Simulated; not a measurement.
# AcBr3: photoexcited carriers and the lattice, part 3 of 3

What does a dense electron–hole plasma do to the lattice of AcBr3?

DFT PBEsol, scalar-relativistic, plane waves, PAW.

So far. Step 3 (Ground state, excited electrons 0 e/cell): At this level the gap is 4.02 eV on the k-mesh of the self-consistent run, which can miss the band edges.

The database entry behind the starting cell is an old determination (1948), so it need not match the best structure at ambient conditions.

## 8. Phonons

A run of this session that gave no result, listed at the end.

This step: DFT PBEsol, scalar-relativistic, plane waves, PAW.

input.yaml

```yaml
crystal:
  lattice:
    - [8.0699999951, 0.0, 0.0]
    - [-4.0349999975, 6.9888250043, 0.0]
    - [0.0, 0.0, 4.69]
  atoms:
    - { symbol: Ac, position: [0.3333333333, 0.6666666667, 0.25] }
    - { symbol: Ac, position: [0.6666666667, 0.3333333333, 0.75] }
    - { symbol: Br, position: [0.386837846, 0.3010796693, 0.25] }
    - { symbol: Br, position: [0.0857581767, 0.386837846, 0.75] }
    - { symbol: Br, position: [0.6989203307, 0.0857581767, 0.25] }
    - { symbol: Br, position: [0.613162154, 0.6989203307, 0.75] }
    - { symbol: Br, position: [0.9142418233, 0.613162154, 0.25] }
    - { symbol: Br, position: [0.3010796693, 0.9142418233, 0.75] }
kpoints:
  mp_grid: { grid: [6, 6, 8] }
hamiltonian:
  xc: pbesol
scf:
  occupations: { method: fermi_dirac, width: 0.026, conduction_electrons: 0.08 }
  n_extra_bands: 14
output:
  eigenvalues: true
phonons:
  method: fd
  supercell: [1, 1, 1]
```

On the command line:

```console
$ dft run input.yaml --threads 4 --pin off --max-ram 9216MiB --backend cpu --events-out ev --progress --plain --runs-dir out
```

Numbers of over 12 decimals in the logs are rounded to 6 here.

The program printed:

```text
scf.n_extra_bands = 14 over 43 filled bands (N_el = 84.0): the run solves 57 bands
Engine: dft, aarch64-unknown-linux-gnu
Pseudopotentials: kind: paw
Pseudopotential: Ac, paw, valence charge 21, recommended cutoff 590 eV (normal), Ac.paw
Pseudopotential: Br, paw, valence charge 7, recommended cutoff 420 eV (normal), Br.paw
Functional definition: PBEsol
  exchange = pbesol_x
  correlation = pbesol_c
Crystal: 8 atoms, lattice volume = 264.515 Å³
Basis set: ecut = 590 eV, 8635 PW (Γ), exchange–correlation on 144×144×90 points (8 copies of the dense FFT grid, shifted against one another)
Bands: 57, of which v1, the nominal top of the filled ones, is band 42 counted from 1 (41 counted from 0)
Symmetry: 12 space group operations
k-points: 40 of 288
Non-local potential: Ac, projectors of the file, l = 0: 3, l = 1: 3, l = 2: 3, l = 3: 3
Non-local potential: Br, projectors of the file, l = 0: 2, l = 1: 2, l = 2: 2
PAW form: soft (Blöchl's): semilocal exchange-correlation on the pseudo side does not see the compensation charge
PAW frozen core: Ac, regenerated for the run's functional, and the local potential with it (the file was generated under x = pbe(κ = 0.804, μ = 0.219515), c = pbe(β = 0.066725))
PAW frozen core: Br, regenerated for the run's functional, and the local potential with it (the file was generated under x = pbe(κ = 0.804, μ = 0.219515), c = pbe(β = 0.066725))
PAW one-centre angular grid: Ac, 590 points (default); XC on 64 Gauss nodes
PAW one-centre angular grid: Br, 110 points (default); XC on 64 Gauss nodes
Initial density: superposition of atomic densities (chi_scale 0.1, normalization cell, long waves kept (reshape's long-wave potential 0.07 eV rms))
Initial wavefunctions: pseudopotential atomic-orbital guess
Functional: x = pbesol(κ = 0.804, μ = 0.123457), c = pbesol(β = 0.046)
SCF iter   1: F=—  HF=-48160.011276 eV  |F-HF|=—  |Δ(HF+E_count)|=         —  Δρ=6.09e-2  dr2=3.21e1  ethr=3.10e-3  ⟨swp⟩=16.5  Hψ=17578  notcnv=0
preconditioner: auto → LDOS  [metal: Δε(μ)=0.018 eV  Ē_g=9.556 eV  σ=0.026 eV  W_gap=0.17  n_scr=56 (ndim 8)  ℏωp=17.7 eV  f_vac=0.079  D(μ)=4.93/eV (n_scr^D=32)  β→1.0]
SCF iter   2: F=—  HF=-48154.613592 eV  |F-HF|=—  |Δ(HF+E_count)|=    5.40e0  Δρ=4.80e-2  dr2=6.68e0  ethr=3.10e-3  ⟨swp⟩=5.2  Hψ=6302  notcnv=0
SCF iter   3: F=—  HF=-48152.187870 eV  |F-HF|=—  |Δ(HF+E_count)|=    2.43e0  Δρ=1.71e-2  dr2=5.95e-1  ethr=3.10e-3  ⟨swp⟩=7.3  Hψ=8764  notcnv=0  defer=215
SCF iter   4: F=—  HF=-48152.122215 eV  |F-HF|=—  |Δ(HF+E_count)|=   6.57e-2  Δρ=4.35e-3  dr2=7.28e-2  ethr=7.08e-4  ⟨swp⟩=3.9  Hψ=3748  notcnv=0  defer=257
SCF iter   5: F=—  HF=-48152.104070 eV  |F-HF|=—  |Δ(HF+E_count)|=   1.81e-2  Δρ=1.19e-3  dr2=7.93e-3  ethr=8.66e-5  ⟨swp⟩=5.0  Hψ=4079  notcnv=0  defer=257
SCF iter   6: F=—  HF=-48152.101962 eV  |F-HF|=—  |Δ(HF+E_count)|=   2.11e-3  Δρ=2.73e-4  dr2=4.49e-4  ethr=9.44e-6  ⟨swp⟩=3.6  Hψ=4074  notcnv=0  defer=261
SCF iter   7: F=—  HF=-48152.101837 eV  |F-HF|=—  |Δ(HF+E_count)|=   1.26e-4  Δρ=7.48e-5  dr2=1.86e-5  ethr=5.35e-7  ⟨swp⟩=2.1  Hψ=3177  notcnv=0  defer=261
SCF iter   8: F=—  HF=-48152.101839 eV  |F-HF|=—  |Δ(HF+E_count)|=   2.79e-6  Δρ=1.22e-5  dr2=4.61e-7  ethr=2.22e-8  ⟨swp⟩=2.5  Hψ=3737  notcnv=0  defer=261
SCF iter   9: F=—  HF=-48152.101690 eV  |F-HF|=—  |Δ(HF+E_count)|=   1.49e-4  Δρ=3.80e-6  dr2=3.80e-8  ethr=5.48e-10  ⟨swp⟩=2.8  Hψ=3716  notcnv=0  defer=261
SCF iter  10: F=—  HF=-48152.101690 eV  |F-HF|=—  |Δ(HF+E_count)|=   1.17e-8  Δρ=6.89e-7  dr2=1.18e-9  ethr=4.52e-11  ⟨swp⟩=2.1  Hψ=3563  notcnv=0  defer=261
[...]
SCF 1 converged in 11 iterations: F = -48152.101690 eV  dr2 = 3.40e-11
[...]
Symmetry: 1 space group operations
k-points: 148 of 288 (time reversal used)
[...]
SCF 2 converged in 9 iterations: F = -48152.101674 eV  dr2 = 2.40e-13
[...]
SCF 3 converged in 4 iterations: F = -48152.101674 eV  dr2 = 1.12e-12
Symmetry: 2 space group operations
k-points: 100 of 288 (time reversal used)
[...]
SCF 4 converged in 7 iterations: F = -48152.101707 eV  dr2 = 4.92e-12
[...]
SCF 5 converged in 4 iterations: F = -48152.101652 eV  dr2 = 4.33e-13
[...]
SCF 6 converged in 7 iterations: F = -48152.101652 eV  dr2 = 4.63e-12
[...]
```

The job ended after 5.9 min (4 threads of Arm Neoverse V2, shared host; peak memory 3.2 GiB).

The run was cut off at the time limit after its SCF cycle had converged; no result of it is taken.

The program's message: “Warning: RAYON_NUM_THREADS=4 ignored (pool sized by the plan → 4); use --threads N”

## 9. Phonons

A run of this session that gave no result, listed at the end.

input.yaml: that of step 8 with these lines changed.

```diff
@@ -19,3 +19,3 @@
 scf:
-  occupations: { method: fermi_dirac, width: 0.026, conduction_electrons: 0.08 }
+  occupations: { method: fermi_dirac, width: 0.026, conduction_electrons: 0.32 }
   n_extra_bands: 14
```

The program printed:

```text
scf.n_extra_bands = 14 over 43 filled bands (N_el = 84.0): the run solves 57 bands
Engine: dft, aarch64-unknown-linux-gnu
Pseudopotentials: kind: paw
Pseudopotential: Ac, paw, valence charge 21, recommended cutoff 590 eV (normal), Ac.paw
Pseudopotential: Br, paw, valence charge 7, recommended cutoff 420 eV (normal), Br.paw
Functional definition: PBEsol
  exchange = pbesol_x
  correlation = pbesol_c
Crystal: 8 atoms, lattice volume = 264.515 Å³
Basis set: ecut = 590 eV, 8635 PW (Γ), exchange–correlation on 144×144×90 points (8 copies of the dense FFT grid, shifted against one another)
Bands: 57, of which v1, the nominal top of the filled ones, is band 42 counted from 1 (41 counted from 0)
Symmetry: 12 space group operations
k-points: 40 of 288
Non-local potential: Ac, projectors of the file, l = 0: 3, l = 1: 3, l = 2: 3, l = 3: 3
Non-local potential: Br, projectors of the file, l = 0: 2, l = 1: 2, l = 2: 2
PAW form: soft (Blöchl's): semilocal exchange-correlation on the pseudo side does not see the compensation charge
PAW frozen core: Ac, regenerated for the run's functional, and the local potential with it (the file was generated under x = pbe(κ = 0.804, μ = 0.219515), c = pbe(β = 0.066725))
PAW frozen core: Br, regenerated for the run's functional, and the local potential with it (the file was generated under x = pbe(κ = 0.804, μ = 0.219515), c = pbe(β = 0.066725))
PAW one-centre angular grid: Ac, 590 points (default); XC on 64 Gauss nodes
PAW one-centre angular grid: Br, 110 points (default); XC on 64 Gauss nodes
Initial density: superposition of atomic densities (chi_scale 0.1, normalization cell, long waves kept (reshape's long-wave potential 0.07 eV rms))
Initial wavefunctions: pseudopotential atomic-orbital guess
Functional: x = pbesol(κ = 0.804, μ = 0.123457), c = pbesol(β = 0.046)
SCF iter   1: F=—  HF=-48159.516860 eV  |F-HF|=—  |Δ(HF+E_count)|=         —  Δρ=6.43e-2  dr2=3.56e1  ethr=3.10e-3  ⟨swp⟩=16.5  Hψ=17578  notcnv=0
preconditioner: auto → LDOS  [metal: Δε(μ)=0.008 eV  Ē_g=6.991 eV  σ=0.026 eV  W_gap=0.07  n_scr=56 (ndim 8)  ℏωp=15.8 eV  f_vac=0.079  D(μ)=14.84/eV (n_scr^D=142)  β→1.0]
SCF iter   2: F=—  HF=-48154.677934 eV  |F-HF|=—  |Δ(HF+E_count)|=    4.84e0  Δρ=5.34e-2  dr2=1.12e1  ethr=3.10e-3  ⟨swp⟩=3.3  Hψ=4760  notcnv=0
SCF iter   3: F=—  HF=-48153.636134 eV  |F-HF|=—  |Δ(HF+E_count)|=    1.04e0  Δρ=3.82e-2  dr2=8.66e0  ethr=3.10e-3  ⟨swp⟩=3.9  Hψ=5052  notcnv=0  defer=1
SCF iter   4: F=—  HF=-48151.677573 eV  |F-HF|=—  |Δ(HF+E_count)|=    1.96e0  Δρ=1.81e-2  dr2=1.91e0  ethr=3.10e-3  ⟨swp⟩=5.7  Hψ=6299  notcnv=0  defer=85
SCF iter   5: F=—  HF=-48151.136784 eV  |F-HF|=—  |Δ(HF+E_count)|=   5.41e-1  Δρ=7.80e-3  dr2=3.49e-1  ethr=2.27e-3  ⟨swp⟩=6.7  Hψ=5619  notcnv=0  defer=131
SCF iter   6: F=—  HF=-48151.048676 eV  |F-HF|=—  |Δ(HF+E_count)|=   8.81e-2  Δρ=1.34e-3  dr2=8.21e-3  ethr=4.15e-4  ⟨swp⟩=6.5  Hψ=5114  notcnv=0  defer=225
SCF iter   7: F=—  HF=-48151.047083 eV  |F-HF|=—  |Δ(HF+E_count)|=   1.59e-3  Δρ=3.68e-4  dr2=3.41e-4  ethr=9.78e-6  ⟨swp⟩=4.8  Hψ=4826  notcnv=0  defer=217
SCF iter   8: F=—  HF=-48151.047058 eV  |F-HF|=—  |Δ(HF+E_count)|=   2.50e-5  Δρ=1.09e-4  dr2=4.27e-5  ethr=4.06e-7  ⟨swp⟩=2.1  Hψ=3340  notcnv=0  defer=216
SCF iter   9: F=—  HF=-48151.047057 eV  |F-HF|=—  |Δ(HF+E_count)|=   8.89e-7  Δρ=3.09e-5  dr2=2.06e-6  ethr=5.08e-8  ⟨swp⟩=2.1  Hψ=3354  notcnv=0  defer=216
SCF iter  10: F=—  HF=-48151.046914 eV  |F-HF|=—  |Δ(HF+E_count)|=   1.43e-4  Δρ=7.71e-6  dr2=1.92e-7  ethr=2.45e-9  ⟨swp⟩=2.1  Hψ=3524  notcnv=0  defer=216
[...]
SCF 1 converged in 13 iterations: F = -48151.046914 eV  dr2 = 1.41e-11
[...]
Symmetry: 1 space group operations
k-points: 148 of 288 (time reversal used)
[...]
SCF 2 converged in 11 iterations: F = -48151.046900 eV  dr2 = 2.22e-12
[...]
SCF 3 converged in 5 iterations: F = -48151.046900 eV  dr2 = 3.66e-12
[...]
Symmetry: 2 space group operations
k-points: 100 of 288 (time reversal used)
[...]
SCF 4 converged in 9 iterations: F = -48151.046965 eV  dr2 = 2.15e-12
[...]
SCF 5 converged in 4 iterations: F = -48151.046843 eV  dr2 = 4.84e-12
[...]
SCF 6 converged in 10 iterations: F = -48151.046807 eV  dr2 = 1.98e-12
[...]
```

It took 6.1 min on 4 threads; peak memory 3.2 GiB.

The run was cut off at the time limit after its SCF cycle had converged; no result of it is taken.

The program's message: “Warning: RAYON_NUM_THREADS=4 ignored (pool sized by the plan → 4); use --threads N”

## 10. Results

```json
{
  "x electrons a cell held in the conduction bands (e/cell), first and last": "0 and 0.32",
  "carriers (cm^-3), first and last": "0 and 1.21e21",
  "pressure change (GPa), first and last": "0 and 0.018",
  "gap between the band sets (eV), first and last": "4.021 and 4.095",
  "largest force component (eV/Å), first and last": "1.00e-4 and 0.0603"
}
```

**Reading.** Frequencies are ranked by size, not followed by pattern, so where modes cross a single mode can soften far more than these figures show. Members whose phonon run failed have blanks; those runs are listed at the end. In the members of the series only the zone centre was solved for the phonons. The ions stay at their ground-state places. The gap column is the Kohn–Sham value and leaves out the change in screened exchange among the carriers. Electrons and holes keep separate Fermi levels, as after a light pulse and before recombination. Spin–orbit coupling is left out, which can shift and split bands of the heavier elements.

[Launcher and loader lines and one remark on files are left out of these logs.]

[Logs are printed without paths, hosts, clocks, repeated set-up lines and the standing remarks that a program may print on its own settings, such as how far it seeks lower states.]

[Hosts, paths, dates, database ids (printed as entryN), source tags and the programs' standing remarks are cut or masked in the printed files.]
